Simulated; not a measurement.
# Se_F (+1) in a 54-atom cell of LiF (Fm-3m)

Aim: the structure, spin and electronic states of Se_F in LiF (Fm-3m) with charge +1. The model is a cell of 54 host atoms with 1 F taken out and 1 Se put in.

Main program and level: unnamed code; plane-wave PAW DFT, PBEsol; relaxation and single points of a defect supercell at fixed charge in a uniform background.

Most raw output is cut from this account.

### 1. Set-up

The cell holds 54 atoms: 27 Li, 26 F and 1 Se. Cell: a = 8.499 Å, b = 8.499 Å, c = 8.499 Å, α = 60.0°, β = 60.0°, γ = 60.0°. It derives from LiF (space group Fm-3m). Nearest the centre at fractional (0.500, 0.500, 0.500): Se28 at 0.00 Å, Li29 at 2.00 Å, Li35 at 2.00 Å, Li51 at 2.00 Å, Li47 at 2.00 Å, Li45 at 2.00 Å, Li33 at 2.00 Å, F12 at 2.83 Å. The cell carries charge +1.

Known beforehand: the electronic dielectric constant, 2.09, and the static one, 9.46, from a response run on this crystal (DFPT, PBEsol) at that run's own cell.

The cell's shortest repeat is 8.5 Å.

### 2. Relaxation, PBEsol

Each atom starts 0.05 Å or so off its site in a random direction: a symmetric start keeps its symmetry, and would miss off-centre moves and Jahn–Teller distortions. Forces are taken at one point at (¼, ¼, ¼). The cell holds 1 electron fewer than the neutral one, with a uniform background that keeps it neutral on the whole.

qp1.relax/input.yaml

```yaml
crystal:
  lattice:
    - [0.0, 6.00988155, 6.00988155]
    - [6.00988155, 0.0, 6.00988155]
    - [6.00988155, 6.00988155, 0.0]
  atoms:
    - { symbol: Li, position: [0.0, 0.0, 0.0] }
    - { symbol: F, position: [0.16666667, 0.16666667, 0.16666667] }
    - { symbol: Li, position: [0.0, 0.0, 0.33333333] }
    - { symbol: F, position: [0.16666667, 0.16666667, 0.5] }
    - { symbol: Li, position: [0.0, 0.0, 0.66666667] }
    - { symbol: F, position: [0.16666667, 0.16666667, 0.83333333] }
    - { symbol: Li, position: [0.0, 0.33333333, 0.0] }
    - { symbol: F, position: [0.16666667, 0.5, 0.16666667] }
    - { symbol: Li, position: [0.0, 0.33333333, 0.33333333] }
    - { symbol: F, position: [0.16666667, 0.5, 0.5] }
    - { symbol: Li, position: [0.0, 0.33333333, 0.66666667] }
    - { symbol: F, position: [0.16666667, 0.5, 0.83333333] }
    - { symbol: Li, position: [0.0, 0.66666667, 0.0] }
    - { symbol: F, position: [0.16666667, 0.83333333, 0.16666667] }
    - { symbol: Li, position: [0.0, 0.66666667, 0.33333333] }
    - { symbol: F, position: [0.16666667, 0.83333333, 0.5] }
    - { symbol: Li, position: [0.0, 0.66666667, 0.66666667] }
    - { symbol: F, position: [0.16666667, 0.83333333, 0.83333333] }
    - { symbol: Li, position: [0.33333333, 0.0, 0.0] }
    - { symbol: F, position: [0.5, 0.16666667, 0.16666667] }
    - { symbol: Li, position: [0.33333333, 0.0, 0.33333333] }
    - { symbol: F, position: [0.5, 0.16666667, 0.5] }
    - { symbol: Li, position: [0.33333333, 0.0, 0.66666667] }
    - { symbol: F, position: [0.5, 0.16666667, 0.83333333] }
    - { symbol: Li, position: [0.33333333, 0.33333333, 0.0] }
    - { symbol: F, position: [0.5, 0.5, 0.16666667] }
    - { symbol: Li, position: [0.33333333, 0.33333333, 0.33333333] }
    - { symbol: Se, position: [0.5, 0.5, 0.5] }
    - { symbol: Li, position: [0.33333333, 0.33333333, 0.66666667] }
    - { symbol: F, position: [0.5, 0.5, 0.83333333] }
    - { symbol: Li, position: [0.33333333, 0.66666667, 0.0] }
    - { symbol: F, position: [0.5, 0.83333333, 0.16666667] }
    - { symbol: Li, position: [0.33333333, 0.66666667, 0.33333333] }
    - { symbol: F, position: [0.5, 0.83333333, 0.5] }
    - { symbol: Li, position: [0.33333333, 0.66666667, 0.66666667] }
    - { symbol: F, position: [0.5, 0.83333333, 0.83333333] }
    - { symbol: Li, position: [0.66666667, 0.0, 0.0] }
    - { symbol: F, position: [0.83333333, 0.16666667, 0.16666667] }
    - { symbol: Li, position: [0.66666667, 0.0, 0.33333333] }
    - { symbol: F, position: [0.83333333, 0.16666667, 0.5] }
    - { symbol: Li, position: [0.66666667, 0.0, 0.66666667] }
    - { symbol: F, position: [0.83333333, 0.16666667, 0.83333333] }
    - { symbol: Li, position: [0.66666667, 0.33333333, 0.0] }
    - { symbol: F, position: [0.83333333, 0.5, 0.16666667] }
    - { symbol: Li, position: [0.66666667, 0.33333333, 0.33333333] }
    - { symbol: F, position: [0.83333333, 0.5, 0.5] }
    - { symbol: Li, position: [0.66666667, 0.33333333, 0.66666667] }
    - { symbol: F, position: [0.83333333, 0.5, 0.83333333] }
    - { symbol: Li, position: [0.66666667, 0.66666667, 0.0] }
    - { symbol: F, position: [0.83333333, 0.83333333, 0.16666667] }
    - { symbol: Li, position: [0.66666667, 0.66666667, 0.33333333] }
    - { symbol: F, position: [0.83333333, 0.83333333, 0.5] }
    - { symbol: Li, position: [0.66666667, 0.66666667, 0.66666667] }
    - { symbol: F, position: [0.83333333, 0.83333333, 0.83333333] }
  host:
    repeats: [3, 3, 3]
    atoms:
      - { symbol: Li, position: [0.0, 0.0, 0.0] }
      - { symbol: F, position: [0.5, 0.5, 0.5] }
total_charge: 1
basis:
  ecutwfc: 420
  xc_grid: 2
hamiltonian:
  xc: pbesol
  pseudopotentials: { kind: paw, paw: { folder: soft_1 }, xc_functional: pbe }
kpoints:
  mp_grid: { grid: [1, 1, 1], shift: [0.25, 0.25, 0.25] }
scf:
  occupations: { method: fixed }
  max_iter: 100
output:
  forces: true
  charged_corrections:
    epsilon: 2.09
    static_epsilon: 9.46
    defect_position: [0.5, 0.5, 0.5]
relax:
  f_tol: 0.02
  max_steps: 80
  random_displacement: { amplitude: 0.05, seed: 8970 }
checkpoint:
  write: "../qp1.relax.run"
  compress: false
  write_wavefunctions: true
  write_every: 100000
```

Run with:

```console
> dft run input.yaml --threads 4 --pin off --max-ram 7536MiB --backend cpu --events-out ev --progress --plain --runs-dir out
```

Elapsed: 21 s, on 4 threads of Arm Neoverse V1, shared host; peak memory 0.73 GiB.

Residual by cycle:

cycle, log10 residual and a bar from the least value:
```
        1        1.9 ##############################
       10        0.2 ########
       19       -0.3 ##
       28       -0.3 ##
       37       -0.3 #
       46       -0.3 ##
       55       -0.3 ##
       64        0.0 ######
       73       -0.2 ###
       82       -0.3 #
       91        0.1 #######
      100       -0.4
```

After 100 cycles the residual stands at 0.36, against 1.1 at cycle 51 and a least value of 0.28. The cap of 100 cycles in the input ended the loop.

The program's message: “Error: did not converge after 100 iterations: dr2 = 3.62e-1 (threshold 1.00e-5), under the density mixer `msr1`, which `scf.mixing.algorithm: auto` chose by the deck's other keys (type `scf.mixing.alg …”

### 3. Relaxing the atoms

Random displacements of about 0.05 Å break the site symmetry at the start, so that the relaxation can reach a distorted minimum if there is one. Forces are taken at one point at (¼, ¼, ¼). The cell holds 1 electron fewer than the neutral one, with a uniform background that keeps it neutral on the whole.

Run again with a Fermi–Dirac width of 0.01 eV in place of fixed occupations.

qp1.relax_smeared/input.yaml, as its differences from qp1.relax/input.yaml of step 2:

```diff
@@ -75,3 +75,3 @@
 scf:
-  occupations: { method: fixed }
+  occupations: { method: fermi_dirac, width: 0.01 }
   max_iter: 100
@@ -88,3 +88,3 @@
 checkpoint:
-  write: "../qp1.relax.run"
+  write: "../qp1.relax_smeared.run"
   compress: false
```

Elapsed: 52 s, on 4 threads; peak memory 0.84 GiB.

Step by step:

| step | energy less that of the first step (eV) | largest force component (eV/Å) |
| --- | --- | --- |
| 1 | 0.0000 | 5.0976 |
| 2 | -2.3804 | 2.8274 |
| 3 | -3.5589 | 0.7646 |
| 4 | -3.6123 | 0.0732 |
| 5 | -3.6500 | 0.0889 |
| 6 | -3.6526 | 0.0390 |
| 7 | -3.6595 | 0.0301 |
| 8 | -3.6597 | 0.0171 |

The atoms that moved most (Å, from the sites as typed, ahead of the random displacement, the mean shift of all atoms taken out):

| atom | dx | dy | dz | length |
| --- | --- | --- | --- | --- |
| Li35 | 0.316 | 0.097 | 0.098 | 0.345 |
| Li33 | -0.097 | -0.316 | -0.087 | 0.342 |
| Li51 | 0.093 | 0.084 | 0.315 | 0.339 |
| Li45 | -0.313 | -0.089 | -0.091 | 0.338 |
| Li29 | -0.090 | -0.081 | -0.314 | 0.337 |
| Li47 | 0.090 | 0.312 | 0.081 | 0.335 |
| F34 | 0.057 | 0.020 | 0.057 | 0.083 |
| F26 | -0.055 | -0.056 | -0.019 | 0.081 |

The largest force component ends at 0.0171 eV/Å, within the tolerance of 0.02 eV/Å. The energy fell by 3.66 eV, counted from the randomly displaced start.

Neighbours of Se28 at the end:

| atom | distance (Å) |
| --- | --- |
| Li33 | 2.318 |
| Li35 | 2.320 |
| Li51 | 2.321 |
| Li29 | 2.321 |
| Li45 | 2.323 |
| Li47 | 2.323 |
| F16 | 2.800 |
| F12 | 2.803 |
| F44 | 2.808 |
| F32 | 2.811 |
| F40 | 2.813 |
| F24 | 2.819 |

### 4. Levels and charges at this geometry

Defect states can disperse in a cell of this size, so the energy is taken again at a 2×2×2 shifted mesh, on the relaxed structure. This run also reports how far each state near the gap is spread.

The sampling is now a 2×2×2 shifted mesh.

qp1.point/input.yaml

```yaml
crystal:
  checkpoint: "../qp1.relax_smeared.run"
  host: checkpoint
total_charge: 1
basis:
  ecutwfc: 420
  xc_grid: 2
hamiltonian:
  xc: pbesol
  pseudopotentials: { kind: paw, paw: { folder: soft_1 }, xc_functional: pbe }
kpoints:
  mp_grid: { grid: [2, 2, 2], shift: [0.5, 0.5, 0.5] }
scf:
  occupations: { method: fermi_dirac, width: 0.01 }
  max_iter: 100
output:
  forces: true
  eigenvalues: true
  charged_corrections:
    epsilon: 2.09
    static_epsilon: 9.46
    defect_position: [0.5, 0.5, 0.5]
  eigenstates: { localisation: true }
  populations: true
  band_densities: [{ bands: [v1, v1] }, { bands: [c1, c1] }]
  write_density: true
  write_potential: true
  volumetric_format: npy
checkpoint:
  read: "../qp1.relax_smeared.run"
  write: "../qp1.point.run"
  compress: false
  write_wavefunctions: false
  write_every: 100000
```

Elapsed: 30 s, on 4 threads; peak memory 1.8 GiB; 1.8 min of CPU time.

Under PBEsol at a 2×2×2 shifted mesh the largest force component on this structure is 0.02 eV/Å.

States next to the filling edge at the first k-point, on the run's own zero (eigenstates.tsv). The participation number counts the atoms that a state is spread over, of 54; bands count from 0.

| spin | band | energy (eV) | occupation | participation | largest share on | share |
| --- | --- | --- | --- | --- | --- | --- |
| both | 132 | 1.306 | 2.00 | 15.2 | F36 | 0.13 |
| both | 133 | 1.321 | 2.00 | 13.0 | F2 | 0.14 |
| both | 134 | 1.322 | 2.00 | 12.9 | F2 | 0.15 |
| both | 135 | 1.384 | 2.00 | 19.4 | F4 | 0.08 |
| both | 136 | 1.385 | 2.00 | 19.4 | F36 | 0.08 |
| both | 137 | 3.726 | 2.00 | 3.1 | Se28 | 0.56 |
| both | 138 | 3.851 | 0.01 | 3.1 | Se28 | 0.55 |
| both | 139 | 3.855 | 0.00 | 3.1 | Se28 | 0.55 |
| both | 140 | 11.008 | 0.00 | 52.1 | F54 | 0.02 |
| both | 141 | 11.821 | 0.00 | 47.5 | Se28 | 0.04 |
| both | 142 | 12.043 | 0.00 | 38.8 | Se28 | 0.05 |

Valence electrons by atom (Löwdin), nearest atoms first, with the excess over far atoms of the same element, which can also hold differences between inequivalent host sites (the log counts sites from 0):

| atom | distance from the centre (Å) | electrons | excess |
| --- | --- | --- | --- |
| Se28 | 0.00 | 16.117 | - |
| Li33 | 2.32 | 2.237 | 0.020 |
| Li29 | 2.32 | 2.237 | 0.020 |
| Li35 | 2.32 | 2.236 | 0.020 |
| Li45 | 2.32 | 2.236 | 0.020 |
| Li47 | 2.32 | 2.236 | 0.020 |
| Li51 | 2.32 | 2.237 | 0.020 |
| F16 | 2.80 | 7.668 | -0.049 |

Valence density in the ac plane at fractional y = 0.500, through the centre, with atoms of F and Se within 0.45 Å of it. It is the smooth field of the valence electrons, not physical close to the nuclei.

Values in e/Å³, 13 rows by 16 columns, each cell a mean:
```
 0  0  1  0  0  0  0  1  0  0  0  0  1  1  0  0
 0  2  6  3  0  0  1  6  7  1  0  0  3  7  2  0
 0  1  5  7  1  0  0  2  6  2  0  0  1  7  4  0
 0  0  0  1  0  0  0  0  0  0  0  0  0  0  1  0
 0  0  0  0  0  0  0  0  0  0  0  0  0  0  0  0
 0  2  4  1  0  0  1  7  5  1  0  0  2  4  1  0
 0  2  9  6  1  0  1 14 28  3  0  0  2  9  5  1
 0  0  1  2  1  0  0  1  3  1  0  0  0  1  2  0
 0  0  0  0  0  0  0  0  0  0  0  0  0  0  0  0
 0  1  2  0  0  0  1  1  1  0  0  0  2  1  0  0
 0  2  9  5  1  0  1  7  7  1  0  0  4 10  3  0
 0  0  3  4  1  0  0  2  5  2  0  0  1  4  3  0
 0  0  0  0  0  0  0  0  0  0  0  0  0  0  0  0
```
Columns run along a (8.5 Å), rows up along c (8.5 Å). Atoms in or near the plane, at fractional coordinates: F at (0.17, 0.16), F at (0.16, 0.50), F at (0.17, 0.83), F at (0.50, 0.16), Se at (0.50, 0.50), F at (0.50, 0.84), F at (0.83, 0.17), F at (0.84, 0.50), F at (0.84, 0.84).

Electrostatic potential energy in the ac plane at fractional y = 0.500, through the centre, with atoms of F and Se within 0.45 Å of it. With pseudopotentials it is smooth inside the atoms' cores, unlike the true potential.

Values in eV, 13 rows by 16 columns, each cell a mean:
```
  8   6   4   7   7   8   7   0   5   8   8   8   4   5   8   7
  8  -8 -32 -15   6   8   2 -31 -29   0   8   7 -20 -32  -7   8
  8   3 -24 -33  -2   8   8 -10 -31 -13   8   8  -2 -30 -25   6
  7   7   7   1   6   8   7   8   6   6   8   7   8   6   4   8
  8   7   8   8   8   5  -1  -2   4   8   8   8   7   8   8   8
  8  -9 -19   1   8   4 -12  -5  -6  -1   7   8 -13 -20   0   8
  8  -7 -36 -29   4   7  -5   0   7  -9   2   8  -8 -37 -27   5
  8   7  -2 -10   5   8   6  -3  -8 -12  -1   7   8  -1  -7   6
  8   8   8   8   8   8   8   7   5   3   5   8   8   8   8   8
  8   0  -6   6   7   8   5  -3   4   8   8   7  -7  -4   7   7
  8  -9 -37 -25   5   8   1 -33 -31   0   8   7 -22 -38 -14   8
  8   6 -12 -23   1   8   7  -7 -26  -9   8   7   3 -17 -15   7
  8   7   8   7   8   8   8   8   7   7   8   7   8   8   7   8
```
Columns run along a (8.5 Å; values clipped at the 3rd and 97th percentile), rows up along c (8.5 Å). Atoms in or near the plane, at fractional coordinates: F at (0.17, 0.16), F at (0.16, 0.50), F at (0.17, 0.83), F at (0.50, 0.16), Se at (0.50, 0.50), F at (0.50, 0.84), F at (0.83, 0.17), F at (0.84, 0.50), F at (0.84, 0.84).

From the caveats of place-levels on the PBEsol run of this state at a 2×2×2 shifted mesh, each cut to its opening words:

- charge +1: its alignment with the host at atomic sites is doubtful: the cell is too small to show whether the defect's potential has decayed: take a larger one

### 5. Summary of results

```
charge                                                                 : +1
total moment                                                           : none, the run has no spin polarisation
energy over the lowest state of this charge, uncorrected               : 0.49 eV
energy gained in the first finished relaxation of this state as set up : 3.66 eV, from the randomly displaced start
largest displacement from the ideal sites                              : 0.34 Å
neighbours of Se28                                                     : Li 2.32, Li 2.32, Li 2.32, Li 2.32, Li 2.32, Li 2.32 Å
correction by place-levels, image charge and alignment (PBEsol)        : 0.78 eV
move of Se28 off its site                                              : 0.01 Å
states at the filling edge                                             : filled in part
```

In words: At charge +1 the cell relaxes by 3.66 eV from its start (a figure that depends in part on that start) in its first finished relaxation; after the last one (PBEsol) atoms stand up to 0.34 Å from the ideal sites. place-levels (PBEsol) holds charge +1 at 2 μB (lowest) and 0 μB (0.48 eV over the lowest), and puts (+1/0) at 2.69 eV above the valence top, with a gap of 9.06 eV. Another run of this charge, with another spin or start, lies 0.49 eV lower under PBEsol at a 2×2×2 shifted mesh, so this is not the ground state. The energy fell by 3.660 eV from the randomly displaced start; against the sites as typed, Li35 ends farthest off, by 0.34 Å, once the mean shift is taken out. Under PBEsol at a 2×2×2 shifted mesh, some levels at the filling edge are filled in part, under a smearing of 0.01 eV. Fixed occupations did not converge here, and a width of 0.01 eV did. What this leaves open: the images are only 8.5 Å apart; PBEsol makes the gap too small and tends to spread out bound carriers.

[Logs are printed without paths, hosts, clocks, repeated set-up lines and the standing remarks that a program may print on its own settings, such as how far it seeks lower states.]

[Hosts, paths, dates, database ids (printed as entryN), source tags and the programs' standing remarks are cut or masked in the printed files.]

[A defect's name tells the site on which it was built; relaxed atoms can leave that site.]

[For some hosts the program warned that the k-mesh of the response run may be too coarse for force constants and the static dielectric constant; such warnings are not shown here.]
